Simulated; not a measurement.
## Bi2Te2Se (R-3m): the HSE06 gap against the k mesh of the hybrid

Wanted: the cheapest k mesh of the hybrid that holds the HSE06 gap of Bi2Te2Se (R-3m).

Program: an electronic-structure code. Level of theory: DFT, HSE06, plane waves, PAW. Results are calculated unless marked as measured.

Most raw output is cut from this account.

## Step 1: Set-up

It takes space group R-3m (No. 166, trigonal). Conventional cell: a = 4.293 Å, b = 4.293 Å, c = 29.995 Å, α = 90.00°, β = 90.00°, γ = 120.00°. Nearest to Bi lie 3 Te at 3.03 Å and 3 Se at 3.08 Å. Nearest to Te lie 3 Bi at 3.03 Å. Se has 6 Bi at 3.08 Å nearest. Farther neighbours and most contacts between anions are not listed.

Structure file:

```cif
data_structure
_symmetry_space_group_name_H-M 'R-3m:H'
_symmetry_Int_Tables_number 166
_cell_length_a 4.2934
_cell_length_b 4.2934
_cell_length_c 29.9954
_cell_angle_alpha 90.000
_cell_angle_beta 90.000
_cell_angle_gamma 120.000
_cell_volume 478.84
loop_
_atom_site_label
_atom_site_type_symbol
_atom_site_symmetry_multiplicity
_atom_site_Wyckoff_symbol
_atom_site_fract_x
_atom_site_fract_y
_atom_site_fract_z
_atom_site_occupancy
Bi1 Bi 6 c 0.66667 0.33333 0.93907 1
Te1 Te 6 c 0.33333 0.66667 0.88082 1
Se1 Se 3 a 0.00000 0.00000 0.00000 1
```

Geometry: measured lattice cell, ions relaxed with r2SCAN; the structure entry is the Materials Project's. The runs that relaxed it are not among those shown. Spin-orbit coupling is left out unless a step names it. The default PAW set here is soft_2. Its files were made with PBE.

## Step 2: k mesh of the hybrid: 2×2×2

input.yaml reads:

```yaml
crystal:
  lattice:
    - [2.1467, 1.239398, 9.998467]
    - [-2.1467, 1.239398, 9.998467]
    - [0.0, -2.478796, 9.998467]
  atoms:
    - { symbol: Bi, position: [0.6057406909, 0.6057406909, 0.6057406909] }
    - { symbol: Bi, position: [0.3942593091, 0.3942593091, 0.3942593091] }
    - { symbol: Te, position: [0.214151186, 0.214151186, 0.214151186] }
    - { symbol: Te, position: [0.785848814, 0.785848814, 0.785848814] }
    - { symbol: Se, position: [0.0, 0.0, 0.0] }
kpoints:
  mp_grid: { grid: [2, 2, 2] }
  band_path:
    path:
      - [0.0, 0.0, 0.0]
      - [0.5, 0.5, 0.5]
      - [0.82308946, 0.17691054, 0.5]
      - [0.49999998, -0.1769105, 0.17691052]
      - [0.49999999, 2.0e-08, -1.0e-08]
      - [0.33845524, -0.33845524, 0.0]
      - [0.66154472, 2.0e-08, 0.33845526]
      - [0.49999998, 1.0e-08, 0.50000001]
    npoints: 1
hamiltonian:
  xc: hse06
scf:
  occupations: { method: fixed }
  n_extra_bands: 5
output:
  eigenvalues: true
```

Run with:

```
$ dft run input.yaml --threads 3 --pin off --max-ram 92160MiB --backend cuda --events-out ev --progress --plain --runs-dir out --devices 1 --max-vram 13GiB
```

The job ended after 43 s (1 × NVIDIA H100 80GB HBM3 (shared by 6 runs) with 3 threads of AMD EPYC 7R13 (Zen 3), shared host; peak memory 1.3 GiB; 35 s of CPU time).

Numbers from this step:

| Property | Result |
| --- | --- |
| gap | 0.5340 eV |
| valence top at | Γ |
| conduction bottom at | Γ |
| least direct gap | 0.5340 eV |
| exact-exchange fraction | 0.25 |

The gap is direct, at Γ.

## Step 3: k mesh of the hybrid: 4×4×4

Changes to input.yaml since step 2:

```diff
@@ -12,3 +12,3 @@
 kpoints:
-  mp_grid: { grid: [2, 2, 2] }
+  mp_grid: { grid: [4, 4, 4] }
   band_path:
```

The job ended after 44 s (1 × NVIDIA H100 80GB HBM3 (shared by 6 runs) with 3 threads; peak memory 1.8 GiB).

This step gave:

```yaml
gap: 0.4759 eV
valence_top_at: Γ
conduction_bottom_at: Γ
least_direct_gap: 0.4759 eV
```

The gap is 0.476 eV, −0.058 eV from the run before at this level.

## Step 4: k mesh of the hybrid: 6×6×6

Changes to input.yaml since step 3:

```diff
@@ -12,3 +12,3 @@
 kpoints:
-  mp_grid: { grid: [4, 4, 4] }
+  mp_grid: { grid: [6, 6, 6] }
   band_path:
```

Run time: 2.5 min. Hardware: 1 × NVIDIA H100 80GB HBM3 (shared by 6 runs) with 3 threads; peak memory 2.8 GiB; 3.7 min of CPU time.

This step gave:

```
gap                  : 0.4804 eV
valence top at       : Γ
conduction bottom at : Γ
least direct gap     : 0.4804 eV
```

The gap is 0.480 eV, +0.004 eV from the run before at this level.

## Step 5: The series

Differences are against the last row; a negative gap means that bands overlap, and a run with a band path holds that path's time. Times are wall times on 1 × NVIDIA H100 80GB HBM3 (shared by 6 runs) with 3 threads of AMD EPYC 7R13 (Zen 3), shared host, good to a factor of about two.

```csv
k mesh of the hybrid,gap (eV),direct gap (eV),gap error (eV),energy error (meV/atom),irreducible k,time
2×2×2,0.534,0.534,+0.054,+223.5,4,43 s
4×4×4,0.476,0.476,−0.004,+0.0,13,44 s
6×6×6,0.480,0.480,+0.000,+0.0,32,2.5 min
```

## Step 6: Results

```yaml
2x2x2: 0.534 eV
4x4x4: 0.476 eV
6x6x6: 0.480 eV
```

**Reading.** The gap holds to 0.02 eV from 4×4×4 on. At 2×2×2 the gap is off by +0.054 eV and the energy by +224 meV/atom. The gap is read over the mesh and added points near the edges, so meshes differ mainly through the density and, for a hybrid, the exchange operator.

[Paths, hosts, dates, memory and timing lines, banners, echoed tables and standing remarks are left out of the program output.]

[Logs are printed without paths, hosts, clocks, repeated set-up lines and the standing remarks that a program may print on its own settings, such as how far it seeks lower states.]

[Runs of the session that timed out or met a known fault of the program may be left out.]

[Cells called generated may have been cut or substituted from an entry of the Crystallography Open Database or the Materials Project.]

[Hosts, paths, dates, database ids (printed as entryN), source tags and the programs' standing remarks are cut or masked in the printed files.]
